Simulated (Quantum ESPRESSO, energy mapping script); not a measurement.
# NaNiO2: exchange couplings from total energies

How strongly do the moments of NaNiO2 couple under PBE+U (2 eV), QE, GBRV? The plan is to run several orders and fit a Heisenberg model.

Method: PBE with U = 2 eV on Ni d, ortho-atomic projectors; plane waves, U on orthogonalised atomic orbitals unless named otherwise, collinear spin, no spin–orbit coupling, in Quantum ESPRESSO 7.5.

## (1) The starting structure

Symmetry: C2/m, No. 12, monoclinic system. The conventional cell has a = 5.330 Å, b = 2.860 Å, c = 5.590 Å, α = 90.00°, β = 110.50°, γ = 90.00°. Nearest to Na lie 6 O at 2.29 to 2.34 Å. Nearest to Ni lie 6 O at 1.95 to 2.17 Å. Nearest to O lie 3 Ni at 1.95 to 2.17 Å and 3 Na at 2.29 to 2.34 Å. Farther neighbours and most contacts between anions are not listed.

As a file:

```cif
data_structure
_symmetry_space_group_name_H-M 'P 1'
_symmetry_Int_Tables_number 1
_cell_length_a 3.0244
_cell_length_b 3.0244
_cell_length_c 5.5900
_cell_angle_alpha 107.974
_cell_angle_beta 107.974
_cell_angle_gamma 56.435
_cell_volume 39.91
loop_
_atom_site_label
_atom_site_type_symbol
_atom_site_fract_x
_atom_site_fract_y
_atom_site_fract_z
_atom_site_occupancy
Na1 Na 0.50000 0.50000 0.50000 1
Ni2 Ni 0.00000 0.00000 0.00000 1
O3 O 0.27800 0.27800 0.79500 1
O4 O 0.72200 0.72200 0.20500 1
```

The U corrects the self-interaction that lets semilocal functionals spread d and f electrons too far. Its value here is typed, not computed. These runs use Quantum ESPRESSO.

## (2) Run 1 (parallel; cell A, 8 atoms)

Each cell gets its own parallel run on the same mesh, so that most of the mesh error cancels in the differences.

The potential files are GBRV's for PBE; pw.x takes the functional from them. The tables below number the atoms in the order of the source structure, while pw.in lists the atoms with a U first.

pw.in reads:

```
&control
  calculation = 'scf'
  prefix = 'pw'
  outdir = './tmp/'
  pseudo_dir = './pseudo/'
  verbosity = 'low'
/
&system
  ibrav = 0
  nat = 8
  ntyp = 3
  ecutwfc = 45
  ecutrho = 360
  nbnd = 55
  occupations = 'smearing'
  smearing = 'fd'
  degauss = 0.00367493
  nspin = 2
  starting_magnetization(1) = 0.1111
/
&electrons
  conv_thr = 2.0e-08
  electron_maxstep = 120
  mixing_beta = 0.3
  mixing_mode = 'plain'
/
ATOMIC_SPECIES
  Ni 58.6934 Ni.upf
  Na 22.9898 Na.upf
  O 15.9990 O.upf
CELL_PARAMETERS angstrom
  2.66500000 -1.43000000 0.00000000
  -2.66500000 -4.29000000 0.00000000
  -0.70734074 1.43000000 -5.23599754
ATOMIC_POSITIONS crystal
  Ni 0.00000000 0.00000000 0.00000000
  Ni 0.50000000 0.50000000 0.00000000
  Na 0.25000000 0.75000000 0.50000000
  Na 0.75000000 0.25000000 0.50000000
  O 0.62200000 0.86100000 0.20500000
  O 0.12200000 0.36100000 0.20500000
  O 0.87800000 0.63900000 0.79500000
  O 0.37800000 0.13900000 0.79500000
K_POINTS automatic
  7 4 4 0 0 0
HUBBARD {ortho-atomic}
U Ni-3d 2
```

Started as:

```console
OMP_NUM_THREADS=1 mpirun -n 8 pw.x -nk 8 -in pw.in > pw.out
```

The log of the run:

```text
Program PWSCF v.7.5 starts
[...]
unit-cell volume          =     538.6284 (a.u.)^3
     number of atoms/cell      =            8
[...]
number of electrons       =        78.00
     number of Kohn-Sham states=           55
     kinetic-energy cutoff     =      45.0000  Ry
     charge density cutoff     =     360.0000  Ry
     scf convergence threshold =      2.0E-08
[...]
Exchange-correlation= SLA  PW   PBE  PBE
[...]
Hubbard projectors: ortho-atomic
     Hubbard parameters of DFT+U (Dudarev formulation) in eV:
[...]
atomic species   magnetization
[...]
2 Sym. Ops., with inversion, found
[...]
number of k points=    58  Fermi-Dirac smearing, width (Ry)=  0.0037
[...]
Number of occupied Hubbard levels =   16.0000
     Atomic wfc used for Hubbard projectors are orthogonalized
[...]
iteration #  1     ecut=    45.00 Ry     beta= 0.30
[...]
Number of occupied Hubbard levels =   11.5384
     total energy              =    -999.34888467 Ry
     estimated scf accuracy    <      24.77555626 Ry
     total magnetization       =     5.49 Bohr mag/cell
     absolute magnetization    =     5.58 Bohr mag/cell
     iteration #  2     ecut=    45.00 Ry     beta= 0.30
[...]
total energy              =   -1004.51391489 Ry
     estimated scf accuracy    <      17.53544512 Ry
     total magnetization       =     0.93 Bohr mag/cell
     absolute magnetization    =     0.95 Bohr mag/cell
     iteration #  3     ecut=    45.00 Ry     beta= 0.30
[...]
total energy              =   -1006.29940383 Ry
     estimated scf accuracy    <       0.50696756 Ry
     total magnetization       =     2.20 Bohr mag/cell
     absolute magnetization    =     2.56 Bohr mag/cell
     iteration #  4     ecut=    45.00 Ry     beta= 0.30
[...]
total energy              =   -1006.36741907 Ry
     estimated scf accuracy    <       0.12897565 Ry
     total magnetization       =     2.00 Bohr mag/cell
     absolute magnetization    =     2.36 Bohr mag/cell
     iteration #  5     ecut=    45.00 Ry     beta= 0.30
[...]
total energy              =   -1006.38306517 Ry
     estimated scf accuracy    <       0.03570552 Ry
     total magnetization       =     2.00 Bohr mag/cell
     absolute magnetization    =     2.31 Bohr mag/cell
     iteration #  6     ecut=    45.00 Ry     beta= 0.30
[...]
total energy              =   -1006.38683055 Ry
     estimated scf accuracy    <       0.00526329 Ry
     total magnetization       =     2.00 Bohr mag/cell
     absolute magnetization    =     2.23 Bohr mag/cell
     iteration #  7     ecut=    45.00 Ry     beta= 0.30
[...]
total energy              =   -1006.38775684 Ry
     estimated scf accuracy    <       0.00321134 Ry
     total magnetization       =     2.00 Bohr mag/cell
     absolute magnetization    =     2.21 Bohr mag/cell
     iteration #  8     ecut=    45.00 Ry     beta= 0.30
[...]
total energy              =   -1006.38819932 Ry
     estimated scf accuracy    <       0.00140680 Ry
     total magnetization       =     2.00 Bohr mag/cell
     absolute magnetization    =     2.19 Bohr mag/cell
     iteration #  9     ecut=    45.00 Ry     beta= 0.30
[...]
total energy              =   -1006.38856272 Ry
     estimated scf accuracy    <       0.00024142 Ry
     total magnetization       =     2.00 Bohr mag/cell
     absolute magnetization    =     2.16 Bohr mag/cell
     iteration # 10     ecut=    45.00 Ry     beta= 0.30
[...]
total energy              =   -1006.38866616 Ry
     estimated scf accuracy    <       0.00015499 Ry
     total magnetization       =     2.00 Bohr mag/cell
     absolute magnetization    =     2.14 Bohr mag/cell
     iteration # 11     ecut=    45.00 Ry     beta= 0.30
[...]
total energy              =   -1006.38872210 Ry
     estimated scf accuracy    <       0.00004163 Ry
     total magnetization       =     2.00 Bohr mag/cell
     absolute magnetization    =     2.12 Bohr mag/cell
     iteration # 12     ecut=    45.00 Ry     beta= 0.30
[...]
total energy              =   -1006.38875414 Ry
     estimated scf accuracy    <       0.00000415 Ry
     total magnetization       =     2.00 Bohr mag/cell
     absolute magnetization    =     2.11 Bohr mag/cell
     iteration # 13     ecut=    45.00 Ry     beta= 0.30
[...]
total energy              =   -1006.38875592 Ry
     estimated scf accuracy    <       0.00000103 Ry
     total magnetization       =     2.00 Bohr mag/cell
     absolute magnetization    =     2.11 Bohr mag/cell
     iteration # 14     ecut=    45.00 Ry     beta= 0.30
[...]
total energy              =   -1006.38875664 Ry
     estimated scf accuracy    <       0.00000024 Ry
     total magnetization       =     2.00 Bohr mag/cell
     absolute magnetization    =     2.11 Bohr mag/cell
     iteration # 15     ecut=    45.00 Ry     beta= 0.30
[...]
total energy              =   -1006.38875679 Ry
     estimated scf accuracy    <       0.00000008 Ry
     total magnetization       =     2.00 Bohr mag/cell
     absolute magnetization    =     2.11 Bohr mag/cell
     iteration # 16     ecut=    45.00 Ry     beta= 0.30
[...]
Magnetic moment per site  (integrated on atomic sphere of radius R)
     atom   1 (R=0.266)  charge= 15.2843  magn=  0.7904
     atom   2 (R=0.266)  charge= 15.2843  magn=  0.7904
     atom   3 (R=0.312)  charge=  7.9741  magn=  0.0030
     atom   4 (R=0.312)  charge=  7.9741  magn=  0.0030
     atom   5 (R=0.266)  charge=  5.3206  magn=  0.0849
     atom   6 (R=0.266)  charge=  5.3206  magn=  0.0849
     atom   7 (R=0.266)  charge=  5.3206  magn=  0.0849
     atom   8 (R=0.266)  charge=  5.3206  magn=  0.0849
     End of self-consistent calculation
     =================== HUBBARD OCCUPATIONS ===================
     ------------------------ ATOM    1 ------------------------
     Tr[ns(  1)] (up, down, total) =   4.51024  3.71473  8.22497
     Atomic magnetic moment for atom   1 =   0.79551
     SPIN  1
     eigenvalues:
       0.543  0.985  0.993  0.993  0.996
     eigenvectors (columns):
       0.000 -0.318  0.118 -0.560 -0.756
      -0.001 -0.825  0.047 -0.221  0.518
      -0.832  0.003  0.543  0.110  0.002
      -0.001 -0.467 -0.154  0.773 -0.400
       0.554  0.003  0.816  0.167  0.003
     occupation matrix ns (before diag.):
       0.994 -0.003  0.000 -0.000 -0.000
      -0.003  0.989 -0.000 -0.004  0.000
       0.000 -0.000  0.681 -0.000  0.208
      -0.000 -0.004 -0.000  0.992  0.000
[...]
SPIN  2
     eigenvalues:
[...]
eigenvectors (columns):
[...]
occupation matrix ns (before diag.):
[...]
------------------------ ATOM    2 ------------------------
     Tr[ns(  2)] (up, down, total) =   4.51024  3.71473  8.22498
     Atomic magnetic moment for atom   2 =   0.79551
     SPIN  1
     eigenvalues:
[...]
eigenvectors (columns):
[...]
occupation matrix ns (before diag.):
[...]
SPIN  2
     eigenvalues:
[...]
eigenvectors (columns):
[...]
occupation matrix ns (before diag.):
       0.987  0.023 -0.000  0.020  0.000
       0.023  0.580  0.000 -0.325 -0.000
      -0.000  0.000  0.624  0.000  0.266
       0.020 -0.325  0.000  0.731 -0.000
       0.000 -0.000  0.266 -0.000  0.792
     Number of occupied Hubbard levels =   16.4499
     Number of k-points >= 100: set verbosity='high' to print the bands.
     the Fermi energy is     9.2524 ev
!    total energy              =   -1006.38875689 Ry
     estimated scf accuracy    <       0.00000001 Ry
     smearing contrib. (-TS)   =      -0.00016713 Ry
     internal energy E=F+TS    =   -1006.38858975 Ry
     The total energy is F=E-TS. E is the sum of the following terms:
     one-electron contribution =    -690.96168550 Ry
     hartree contribution      =     383.22735221 Ry
     xc contribution           =    -129.03330510 Ry
     ewald contribution        =    -569.73519437 Ry
     Hubbard energy            =       0.11424300 Ry
     total magnetization       =     2.00 Bohr mag/cell
     absolute magnetization    =     2.11 Bohr mag/cell
     convergence has been achieved in  16 iterations
=------------------------------------------------------------------------------=
   JOB DONE.
=------------------------------------------------------------------------------=
```

Run time: 70 s. Hardware: 8 MPI ranks of Arm Neoverse V1, shared host; peak memory 1.2 GiB.

Spin moment in the sphere by atom:

```
atom  spin moment in the sphere (μB)
 Na1                           0.003
 Na2                           0.003
 Ni3                           0.790
 Ni4                           0.790
  O5                           0.085
  O6                           0.085
  O7                           0.085
  O8                           0.085
```

The run ends ferromagnetic.

## (3) Run 2 (compensated +−; cell A, 8 atoms)

This order reverses 2 of the 2 neighbours at 2.86 Å, 2 of the 4 neighbours at 3.02 Å and 2 of the 4 neighbours at 5.47 Å, counted for an average magnetic atom.

Edit pw.in of step 2 so:

```diff
@@ -10,6 +10,6 @@
   nat = 8
-  ntyp = 3
+  ntyp = 4
   ecutwfc = 45
   ecutrho = 360
-  nbnd = 55
+  nbnd = 52
   occupations = 'smearing'
@@ -19,2 +19,3 @@
   starting_magnetization(1) = 0.1111
+  starting_magnetization(2) = -0.1111
 /
@@ -27,3 +28,4 @@
 ATOMIC_SPECIES
-  Ni 58.6934 Ni.upf
+  Ni1 58.6934 Ni.upf
+  Ni2 58.6934 Ni.upf
   Na 22.9898 Na.upf
@@ -35,4 +37,4 @@
 ATOMIC_POSITIONS crystal
-  Ni 0.00000000 0.00000000 0.00000000
-  Ni 0.50000000 0.50000000 0.00000000
+  Ni1 0.00000000 0.00000000 0.00000000
+  Ni2 0.50000000 0.50000000 0.00000000
   Na 0.25000000 0.75000000 0.50000000
@@ -46,2 +48,3 @@
 HUBBARD {ortho-atomic}
-U Ni-3d 2
+U Ni1-3d 2
+U Ni2-3d 2
```

The log of the run:

```text
[banner, memory and clock lines left out]
Program PWSCF v.7.5 starts
[...]
unit-cell volume          =     538.6284 (a.u.)^3
     number of atoms/cell      =            8
[...]
number of electrons       =        78.00
     number of Kohn-Sham states=           52
     kinetic-energy cutoff     =      45.0000  Ry
     charge density cutoff     =     360.0000  Ry
     scf convergence threshold =      2.0E-08
[...]
Exchange-correlation= SLA  PW   PBE  PBE
[...]
Hubbard projectors: ortho-atomic
     Hubbard parameters of DFT+U (Dudarev formulation) in eV:
[...]
atomic species   magnetization
[...]
2 Sym. Ops., with inversion, found
[...]
number of k points=    58  Fermi-Dirac smearing, width (Ry)=  0.0037
[...]
Number of occupied Hubbard levels =   16.0000
     Atomic wfc used for Hubbard projectors are orthogonalized
[...]
iteration #  1     ecut=    45.00 Ry     beta= 0.30
[...]
Number of occupied Hubbard levels =   11.5780
     total energy              =    -999.41313230 Ry
     estimated scf accuracy    <      24.55500825 Ry
     total magnetization       =    -0.00 Bohr mag/cell
     absolute magnetization    =     5.00 Bohr mag/cell
     iteration #  2     ecut=    45.00 Ry     beta= 0.30
[...]
total energy              =   -1004.51808543 Ry
     estimated scf accuracy    <      17.33148224 Ry
     total magnetization       =     0.00 Bohr mag/cell
     absolute magnetization    =     0.59 Bohr mag/cell
     iteration #  3     ecut=    45.00 Ry     beta= 0.30
[...]
total energy              =   -1006.29884278 Ry
     estimated scf accuracy    <       0.50427431 Ry
     total magnetization       =    -0.00 Bohr mag/cell
     absolute magnetization    =     2.63 Bohr mag/cell
[...]
total energy              =   -1006.38791498 Ry
[...]
iteration # 16     ecut=    45.00 Ry     beta= 0.30
[...]
total energy              =   -1006.38791505 Ry
     estimated scf accuracy    <       0.00000003 Ry
     total magnetization       =    -0.00 Bohr mag/cell
     absolute magnetization    =     2.15 Bohr mag/cell
     iteration # 17     ecut=    45.00 Ry     beta= 0.30
[...]
Magnetic moment per site  (integrated on atomic sphere of radius R)
     atom   1 (R=0.266)  charge= 15.2839  magn=  0.7865
     atom   2 (R=0.266)  charge= 15.2838  magn= -0.7865
     atom   3 (R=0.312)  charge=  7.9741  magn=  0.0000
[...]
atom   7 (R=0.266)  charge=  5.3209  magn= -0.1040
     atom   8 (R=0.266)  charge=  5.3209  magn=  0.1040
     End of self-consistent calculation
     =================== HUBBARD OCCUPATIONS ===================
     ------------------------ ATOM    1 ------------------------
     Tr[ns(  1)] (up, down, total) =   4.50862  3.71525  8.22386
     Atomic magnetic moment for atom   1 =   0.79337
     SPIN  1
     eigenvalues:
       0.543  0.987  0.992  0.993  0.994
     eigenvectors (columns):
       0.014  0.410 -0.319  0.256 -0.815
       0.013  0.813 -0.039 -0.520  0.261
[...]
occupation matrix ns (before diag.):
[...]
SPIN  2
     eigenvalues:
[...]
eigenvectors (columns):
[...]
occupation matrix ns (before diag.):
[...]
------------------------ ATOM    2 ------------------------
     Tr[ns(  2)] (up, down, total) =   3.71520  4.50858  8.22379
     Atomic magnetic moment for atom   2 =  -0.79338
     SPIN  1
     eigenvalues:
[...]
eigenvectors (columns):
[...]
occupation matrix ns (before diag.):
[...]
SPIN  2
     eigenvalues:
[...]
eigenvectors (columns):
[...]
occupation matrix ns (before diag.):
[...]
-0.001 -0.002  0.000  0.992 -0.001
       0.004  0.003  0.210 -0.001  0.847
     Number of occupied Hubbard levels =   16.4477
     Number of k-points >= 100: set verbosity='high' to print the bands.
     the Fermi energy is     9.2642 ev
!    total energy              =   -1006.38791509 Ry
     estimated scf accuracy    <       0.00000002 Ry
     smearing contrib. (-TS)   =      -0.00013022 Ry
     internal energy E=F+TS    =   -1006.38778487 Ry
     The total energy is F=E-TS. E is the sum of the following terms:
     one-electron contribution =    -690.94893183 Ry
     hartree contribution      =     383.21684047 Ry
     xc contribution           =    -129.03406303 Ry
     ewald contribution        =    -569.73519437 Ry
     Hubbard energy            =       0.11356389 Ry
     total magnetization       =     0.00 Bohr mag/cell
     absolute magnetization    =     2.15 Bohr mag/cell
     convergence has been achieved in  17 iterations
```

Wall time 69 s (8 MPI ranks); peak memory 1.3 GiB.

Spin moment in the sphere by atom:

```
atom  spin moment in the sphere (μB)
 Na1                           0.000
 Na2                           0.000
 Ni3                           0.786
 Ni4                          -0.786
  O5                           0.104
  O6                          -0.104
  O7                          -0.104
  O8                           0.104
```

The run ends antiferromagnetic, 5.60 meV a magnetic atom above the parallel order of its cell, a difference that unlike orbital or electronic states can set, not exchange alone.

## (4) Parallel start in cell B (8 atoms)

A new cell needs its own zero of energy.

This run holds the same structure in another cell (a 3.024 → 2.860 Å, b 5.050 → 5.330 Å, c 5.474 → 5.590 Å, α 98.8 → 110.5°, β 103.7 → 90.0°, γ 93.6 → 90.0°).

pw.in reads:

```
&control
  calculation = 'scf'
  prefix = 'pw'
  outdir = './tmp/'
  pseudo_dir = './pseudo/'
  verbosity = 'low'
/
&system
  ibrav = 0
  nat = 8
  ntyp = 3
  ecutwfc = 45
  ecutrho = 360
  nbnd = 55
  occupations = 'smearing'
  smearing = 'fd'
  degauss = 0.00367493
  nspin = 2
  starting_magnetization(1) = 0.1111
/
&electrons
  conv_thr = 2.0e-08
  electron_maxstep = 120
  mixing_beta = 0.3
  mixing_mode = 'plain'
/
ATOMIC_SPECIES
  Ni 58.6934 Ni.upf
  Na 22.9898 Na.upf
  O 15.9990 O.upf
CELL_PARAMETERS angstrom
  0.00000000 -2.86000000 0.00000000
  5.33000000 0.00000000 0.00000000
  -1.95765926 0.00000000 5.23599754
ATOMIC_POSITIONS crystal
  Ni 0.00000000 0.00000000 0.00000000
  Ni 0.50000000 0.50000000 0.00000000
  Na 0.00000000 0.50000000 0.50000000
  Na 0.50000000 0.00000000 0.50000000
  O 0.00000000 0.27800000 0.79500000
  O 0.50000000 0.77800000 0.79500000
  O 0.00000000 0.72200000 0.20500000
  O 0.50000000 0.22200000 0.20500000
K_POINTS automatic
  7 4 4 0 0 0
HUBBARD {ortho-atomic}
U Ni-3d 2
```

The log of the run:

```text
[banner, memory and clock lines left out]
Program PWSCF v.7.5 starts
[...]
unit-cell volume          =     538.6284 (a.u.)^3
     number of atoms/cell      =            8
[...]
number of electrons       =        78.00
     number of Kohn-Sham states=           55
     kinetic-energy cutoff     =      45.0000  Ry
     charge density cutoff     =     360.0000  Ry
[...]
The total energy is F=E-TS. E is the sum of the following terms:
     one-electron contribution =    -690.96214093 Ry
     hartree contribution      =     383.22782537 Ry
     xc contribution           =    -129.03330604 Ry
     ewald contribution        =    -569.73519437 Ry
     Hubbard energy            =       0.11427307 Ry
     total magnetization       =     2.00 Bohr mag/cell
     absolute magnetization    =     2.11 Bohr mag/cell
     convergence has been achieved in  16 iterations
[key lines of the parts left out:]
!    total energy              =   -1006.38874953 Ry
the Fermi energy is     9.2361 ev
```

It took 52 s on 8 MPI ranks; peak memory 1.2 GiB; 6.9 min of CPU time.

The run ends ferromagnetic. For each magnetic atom its energy differs from the parallel run of the first cell by 0.18 meV, an error that one common reference would have brought in.

(Part 1 of 2 ends here.)

[Logs and program files are shortened in this print: banners, set-up blocks, solver, clock and traceback lines can be left out without a mark of their own.]

[Logs are printed without paths, hosts, clocks, repeated set-up lines and the standing remarks that a program may print on its own settings, such as how far it seeks lower states.]

[Hosts, paths, dates, database ids (printed as entryN), source tags and the programs' standing remarks are cut or masked in the printed files.]

[Where a cell is said to come from a database of computed structures, the database is the Materials Project.]
